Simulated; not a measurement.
## Pb (Fm-3m): ballistic conductance

Is Pb (Fm-3m) a good ballistic conductor?

Program: an electronic-structure code. Level of theory: plane-wave DFT, LDA, PAW files; ballistic transport by layer matching (Landauer), zero bias. Results are calculated unless marked as measured.

### 1. Starting point

It takes space group Fm-3m (No. 225, cubic). The conventional cell has a = 4.950 Å, b = 4.950 Å, c = 4.950 Å, α = 90.00°, β = 90.00°, γ = 90.00°. Nearest to Pb lie 12 Pb at 3.50 Å.

### 2. Ground state

A single point of the primitive cell comes first: the pressure and the density of states show where the cell and the Fermi level stand, and the states by energy give velocity sums over the whole Fermi surface.

input.yaml

```yaml
crystal:
  lattice:
    - [0.0, 2.47502, 2.47502]
    - [2.47502, 0.0, 2.47502]
    - [2.47502, 2.47502, 0.0]
  atoms:
    - { symbol: Pb, position: [0.0, 0.0, 0.0] }
hamiltonian:
  xc: lda
scf:
  occupations: { method: fermi_dirac, width: 0.1 }
kpoints:
  mp_grid: { grid: [14, 14, 14] }
output:
  states_by_energy: { minimum_broadening: 0.025 }
  dos: { projected: false, e_range: [-8, 6], de: 0.05 }
  forces: true
  stress: true
```

The run is started by

```console
dft run input.yaml --threads 2 --pin off --max-ram 4096MiB --backend cpu --events-out ev --progress --plain --runs-dir out
```

Numbers of over 12 decimals in the logs are rounded to 6 here.

What it wrote:

```text
Engine: dft, aarch64-unknown-linux-gnu
Pseudopotentials: kind: paw
Pseudopotential: Pb, paw, valence charge 14, recommended cutoff 420 eV (normal), Pb.paw
Functional definition: SPW92
  exchange = slater_x
  correlation = pw_c
Crystal: 1 atoms, lattice volume = 30.323 Å³
Basis set: ecut = 420 eV, 609 PW (Γ)
Bands: 11, of which v1, the nominal top of the filled ones, is band 7 counted from 1 (6 counted from 0)
Symmetry: 48 space group operations
Space group: Fm-3m (ITA 225), of the structure as read, at distance tolerance 3.1e-5 Å
k-points: 104 of 2744
Non-local potential: Pb, projectors of the file, l = 0: 2, l = 1: 2, l = 2: 2, l = 3: 2
PAW form: soft (Blöchl's): semilocal exchange-correlation on the pseudo side does not see the compensation charge
PAW frozen core: Pb, regenerated for the run's functional, and the local potential with it (the file was generated under x = pbe(κ = 0.804, μ = 0.219515), c = pbe(β = 0.066725))
PAW one-centre angular grid: Pb, 590 points (default); XC on 64 Gauss nodes
Initial density: superposition of atomic densities (neutral atoms: chi_scale 0, normalization atom), corrected by the library's trained network
Initial wavefunctions: pseudopotential atomic-orbital guess
Functional: x = slater, c = lda
SCF iter   1: F=—  HF=-11602.359560 eV  |F-HF|=—  |Δ(HF+E_count)|=         —  Δρ=4.87e-3  dr2=3.89e-3  ethr=1.77e-3  ⟨swp⟩=5.6  Hψ=7531  notcnv=0
preconditioner: auto → none  [metal: Δε(μ)=0.019 eV  Ē_g=19.852 eV  σ=0.100 eV  W_gap=0.05  n_scr=8 (ndim 8)  ℏωp=25.2 eV  f_vac=0.000  D(μ)=0.47/eV (n_scr^D=0)  sad-step TF]
SCF iter   2: F=—  HF=-11602.358247 eV  |F-HF|=—  |Δ(HF+E_count)|=   1.31e-3  Δρ=2.71e-3  dr2=1.23e-3  ethr=2.78e-5  ⟨swp⟩=1.0  Hψ=1979  notcnv=0
SCF iter   3: F=—  HF=-11602.357865 eV  |F-HF|=—  |Δ(HF+E_count)|=   3.82e-4  Δρ=5.66e-4  dr2=8.51e-5  ethr=8.82e-6  ⟨swp⟩=2.1  Hψ=1748  notcnv=0
SCF iter   4: F=—  HF=-11602.357834 eV  |F-HF|=—  |Δ(HF+E_count)|=   3.12e-5  Δρ=1.50e-4  dr2=7.52e-6  ethr=6.08e-7  ⟨swp⟩=2.0  Hψ=1848  notcnv=0
SCF iter   5: F=—  HF=-11602.357831 eV  |F-HF|=—  |Δ(HF+E_count)|=   3.00e-6  Δρ=6.89e-5  dr2=1.49e-6  ethr=5.37e-8  ⟨swp⟩=2.2  Hψ=1871  notcnv=0
SCF iter   6: F=-11602.357830 eV  HF=-11602.357830 eV  |F-HF|=4.86e-8  |Δ(HF+E_count)|=   7.88e-7  Δρ=1.20e-5  dr2=4.34e-8  ethr=7.14e-10  ⟨swp⟩=4.9  Hψ=6150  notcnv=0
SCF 1 converged in 6 iterations: F = -11602.357830 eV  dr2 = 4.34e-8
  greatest PAW one-centre occupation: 0.979 electrons in one spin orbital (limit 2), on the Pb atom at site 0 (counted from 0), in its partial waves of l = 2
NSCF: frozen V_eff on 8 k-points
SCF converged after 6 iterations
Free energy (F): -11602.357830 eV
Harris-Foulkes:  -11602.357830 eV  (|F-HF|=4.86e-8)
Internal energy: -11602.342390 eV  (E = F + TS)
E sigma→0 (E₀):  -11602.350110 eV
Entropy (-TS):   -0.015441 eV (-15.441 meV/atom)
Fermi energy:    10.617886 eV
--- Per-component energies (eV) ---
  E_band       = -40.959818
  E_kinetic    = 289.610579
  E_local      = -1019.369219  (includes V_loc(G=0)·N_el)
  E_nonlocal   = 353.601676
  E_hartree    = 402.660053
  E_xc         = -219.350237
  E_vxc        = -133.788588  (∫ρ·V_xc dr)
  E_paw        = -10102.357823  (= ΣΔE_a)
  E_vpaw       = -336.342738  (= ΣTr[D̂ρ^β])
  E_aug_tail   = 0.000048  (compensation charges beyond the density's cutoff)
  E_ewald      = -1307.059754
  E_core_change = -0.077714  (= ΣΔE_core)
  E_smearing   = -0.015441  (= −TS)
  E_closure    = 0.000000  (closes the sum)
  Σ components = -11602.357830   (vs F -11602.357830, Δ=0.00e0)
--- Forces (eV/Å), atoms counted from 1 ---
  atom   1  Pb    -0.00000000     0.00000000    -0.00000000
  max |Σ_I F_I| component: 6.57e-31 eV/Å
--- Stress (GPa, compression-positive) ---
       -1.959258      -0.000000       0.000000
        0.000000      -1.959258       0.000000
        0.000000       0.000000      -1.959258
  P = ⅓ Tr σ = -1.9593 GPa (-19.593 kbar)
--- Band table (eV; the first three rows and the last of 104) ---
  k-point 0: bands = [... 3 lower, -6.2319, -6.2319, -1.1948, 17.9286, 17.9286, 17.9286, 20.4400, 21.9960]
  k-point 1: bands = [... 3 lower, -6.2324, -6.2324, -1.0969, 16.7602, 17.8071, 17.8071, 20.2083, 22.5172]
  k-point 2: bands = [... 3 lower, -6.2298, -6.2298, -0.8029, 14.6123, 17.4969, 17.4969, 19.9233, 23.3179]
  k-point 103: bands = [... 3 lower, -6.1788, -6.0613, 3.8871, 8.7446, 9.7534, 10.9396, 20.8457, 21.7163]
```

Run time: 3.5 min. Hardware: 2 threads of Arm Neoverse N1, shared host; peak memory 0.82 GiB; 3 min of CPU time.

The column dr2 measures how far the density is from self-consistency, as an energy; F and HF (Harris–Foulkes) agree once it is small.

This step gave:

- free energy: -11602.3578 eV
- energy at zero smearing: -11602.3501 eV
- Fermi energy: 10.62 eV
- pressure: -1.959 GPa

The density of states has structure finer than the step of the table below, so its rows give means over 0.25 eV, whole bins alone (the curve runs from -8 to 4.8 eV). Peaks (eV: height): -6.900: 0.867, -2.300: 1.00, 2.100: 0.847.

Cut short of the highest computed levels, where the bands run out. Density of states against energy, zero at the Fermi level; means over each step:

```
energy (eV)  density of states (states/eV a cell)
      -7.75                                 0.663
      -7.50                                 0.643
      -7.25                                 0.655
      -7.00                                 0.736
      -6.75                                 0.222
      -6.50                                     0
      -6.25                                     0
      -6.00                                     0
      -5.75                                     0
      -5.50                                     0
      -5.25                                     0
      -5.00                                     0
      -4.75                                     0
      -4.50                                     0
      -4.25                               0.00260
      -4.00                                0.0843
      -3.75                                 0.160
      -3.50                                 0.232
      -3.25                                 0.290
      -3.00                                 0.426
      -2.75                                 0.574
      -2.50                                 0.829
      -2.25                                 0.941
      -2.00                                 0.848
      -1.75                                 0.519
      -1.50                                 0.363
      -1.25                                 0.382
      -1.00                                 0.490
      -0.75                                 0.529
      -0.50                                 0.521
      -0.25                                 0.500
       0.00                                 0.512
       0.25                                 0.518
       0.50                                 0.535
       0.75                                 0.552
       1.00                                 0.601
       1.25                                 0.612
       1.50                                 0.670
       1.75                                 0.740
       2.00                                 0.800
       2.25                                 0.799
       2.50                                 0.782
       2.75                                 0.747
       3.00                                 0.736
       3.25                                 0.714
       3.50                                 0.679
       3.75                                 0.655
       4.00                                 0.650
       4.25                                 0.629
       4.50                                 0.600
```

The pressure of -2.0 GPa shows that this functional would shrink the cell, by an amount that the stiffness sets; the lattice is kept as given.

### 3. Current along the normal of (100)

The cell is set up so that its first two vectors span the (100) plane. A perfect crystal passes every channel, so the count of right-moving states at the Fermi level is the result. The mesh across the current, 24×24, is finer than the density's, because channels open and close sharply across the zone. Energies from -0.27 to 0.27 eV in steps of 0.036 eV cover the slope of the Fermi function at 300 K, so the program can form a conductance.

System of this step: Pb. It takes space group Fm-3m (No. 225, cubic). Conventional cell: a = 4.950 Å, b = 4.950 Å, c = 4.950 Å, α = 90.00°, β = 90.00°, γ = 90.00°. Nearest to Pb lie 12 Pb at 3.50 Å. built on the (1 0 0) plane.

input.yaml

```yaml
crystal:
  lattice:
    - [3.5002068511, 0.0, 0.0]
    - [0.0, 3.5002068511, 0.0]
    - [0.0, 0.0, 4.95004]
  atoms:
    - { symbol: Pb, position: [0.0, 0.0, 0.0] }
    - { symbol: Pb, position: [0.5, 0.5, 0.5] }
hamiltonian:
  xc: lda
scf:
  occupations: { method: fermi_dirac, width: 0.1 }
kpoints:
  mp_grid: { grid: [11, 11, 8] }
output:
  transmission:
    leads: [[0, 0]]
    kmesh: [24, 24]
    e_range: [-0.27, 0.27]
    de: 0.036
```

What it wrote:

```text
[...]
Crystal: 2 atoms, lattice volume = 60.645 Å³
Basis set: ecut = 420 eV, 1197 PW (Γ)
Bands: 18, of which v1, the nominal top of the filled ones, is band 14 counted from 1 (13 counted from 0)
Symmetry: 32 space group operations
[...]
k-points: 105 of 968
[...]
SCF iter   1: F=—  HF=-23204.707776 eV  |F-HF|=—  |Δ(HF+E_count)|=         —  Δρ=4.74e-3  dr2=7.41e-3  ethr=1.77e-3  ⟨swp⟩=6.8  Hψ=20296  notcnv=0  defer=50
automatic band count: the SCF goes on with 22 bands, as 18 were too few: the levels above may hold too much charge
[...]
SCF iter   2: F=—  HF=-23204.704446 eV  |F-HF|=—  |Δ(HF+E_count)|=   3.33e-3  Δρ=2.73e-3  dr2=2.56e-3  ethr=2.65e-5  ⟨swp⟩=1.0  Hψ=3158  notcnv=0  defer=60
[...]
SCF iter   7: F=-23204.703588 eV  HF=-23204.703588 eV  |F-HF|=8.33e-10  |Δ(HF+E_count)|=   7.62e-8  Δρ=1.53e-6  dr2=1.06e-9  ethr=3.57e-10  ⟨swp⟩=7.8  Hψ=9402  notcnv=0
SCF 1 converged in 7 iterations: F = -23204.703588 eV  dr2 = 1.06e-9
[...]
transmission: 70 of 637 steps passed
transmission: 133 of 637 steps passed
[...]
transmission: 637 of 637 steps passed
SCF converged after 7 iterations
Free energy (F): -23204.703588 eV
[...]
Internal energy: -23204.663461 eV  (E = F + TS)
E sigma→0 (E₀):  -23204.683524 eV
Entropy (-TS):   -0.040127 eV (-20.064 meV/atom)
Fermi energy:    10.618785 eV
[...]
--- Band table (eV; the first three rows and the last of 105) ---
  k-point 0: bands = [... 10 lower, -1.1951, 3.7937, 7.3263, 12.6067, 12.6067, 16.0637, 17.3400, 17.9280, ... 4 higher]
  k-point 1: bands = [... 10 lower, -1.0951, 3.2679, 7.9989, 12.7328, 12.7328, 16.1878, 17.2711, 17.3978, ... 4 higher]
  k-point 2: bands = [... 10 lower, -0.7952, 2.2658, 9.4284, 13.1059, 13.1059, 15.9510, 16.5431, 16.5431, ... 4 higher]
  k-point 104: bands = [... 10 lower, 3.7899, 3.7899, 9.0513, 9.0513, 9.2864, 9.2864, 11.2937, 11.2937, ... 4 higher]
--- Transmission ---
  basis      : 109 plane waves across, 7 finite elements along
  points     : 91, standing for a mesh of 24 x 24
  filling    : by the input's occupations and mesh, since the crystals that have channels conduct as metals do. If one of these is a semiconductor, that mesh has misplaced its level
  energies   : 16 from -0.270000 to 0.270000 eV about the Fermi level, 0.036000 eV apart; the leads are filled to 0.000000 eV, and channels, transmission and decay are at 0.018000 eV
  crystal 0  : Pb2, at the sites [0, 0], period 4.9500 Å: whole cells are its period
    offset         : up to 0.0000 Å between an atom of the period and one for which it stands
    filled         : 1.8 meV over the level at which it is neutral
    channels       : 1.553819e0 a spin
    conductance    : 9.7952e14 S/m² at 300 K; may be off by some 0.0 % by where its bands' edges are placed, 3.7 % from the k-mesh, 0.1 % from the distance to neutral
    slowest decay  : 0.0246 /Å at (0.4583, 0.1250)
```

It took 6.8 min on 2 threads; peak memory 0.37 GiB.

This step gave:

* free energy: -23204.7036 eV
* energy at zero smearing: -23204.6835 eV
* cell area: 12.25 Å²
* ballistic conductance of the lead: 9.80e14 S/m²
* estimated errors of the lead's conductance: 0, 3.7, 0.1 % (band edges, k-mesh, distance from neutral)
* lead conductance per cell: 1.549 G₀

Per spin. Table of open channels, zone mean, lead by energy, zero at the Fermi level:

```
energy (eV)  open channels, zone mean, lead
     -0.270                            1.51
     -0.234                            1.51
     -0.198                            1.50
     -0.162                            1.48
     -0.126                            1.49
     -0.090                            1.53
     -0.054                            1.50
     -0.018                            1.55
      0.018                            1.55
      0.054                            1.58
      0.090                            1.58
      0.126                            1.57
      0.162                            1.57
      0.198                            1.58
      0.234                            1.57
      0.270                            1.56
```

Open channels over k1 and k2. At -0.0180 eV from the Fermi level (the log's summary may quote the solved energy on the other side of it).

Ten even steps from '0' (0.00) to '9' (2.00):
```
999999000055555000099999
999999955555555555999999
999995999999999999959999
999959999999999999995999
099599999999999999999599
009999999999999999999990
005999999999999999999950
005999999599999599999950
005999995555555559999950
055999999555555599999955
055999999555555599999955
055999999555555599999955
055999999555555599999955
055999999555555599999955
005999995555555559999950
005999999599999599999950
005999999999999999999950
009999999999999999999990
099599999999999999999599
999959999999999999995999
999995999999999999959999
999999955555555555999999
999999000055555000099999
999990000000000000009999
```
Columns: k1 (b1) from -0.5 to 0.458; rows upwards: k2 (b2) from -0.5 to 0.458.

K parallel (0, 0); listed up to 1.5 Å⁻¹. Table of Im kz of the slowest decaying states by energy, zero at the Fermi level:

```
energy (eV)  decay 1 (Å⁻¹)  decay 2 (Å⁻¹)
     -0.270          0.651           1.29
     -0.234          0.646           1.28
     -0.198          0.641           1.28
     -0.162          0.636           1.28
     -0.126          0.631           1.28
     -0.090          0.626           1.28
     -0.054          0.621           1.27
     -0.018          0.616           1.27
      0.018          0.610           1.27
      0.054          0.605           1.27
      0.090          0.600           1.27
      0.126          0.594           1.26
      0.162          0.589           1.26
      0.198          0.583           1.26
      0.234          0.578           1.26
      0.270          0.572           1.26
```

The program's largest error estimate for it is 3.7 %, from the k-mesh.

By hand: G/A = G0 N/A = 7.748×10⁻⁵ S × 1.549 / 12.25×10⁻²⁰ m² = 0.980×10¹⁵ S/m², with N the thermal mean of the channels per spin.

(Part 1 of 3 ends here.)

[Logs are printed without paths, hosts, clocks, repeated set-up lines and the standing remarks that a program may print on its own settings, such as how far it seeks lower states.]

[Hosts, paths, dates, database ids (printed as entryN), source tags and the programs' standing remarks are cut or masked in the printed files.]
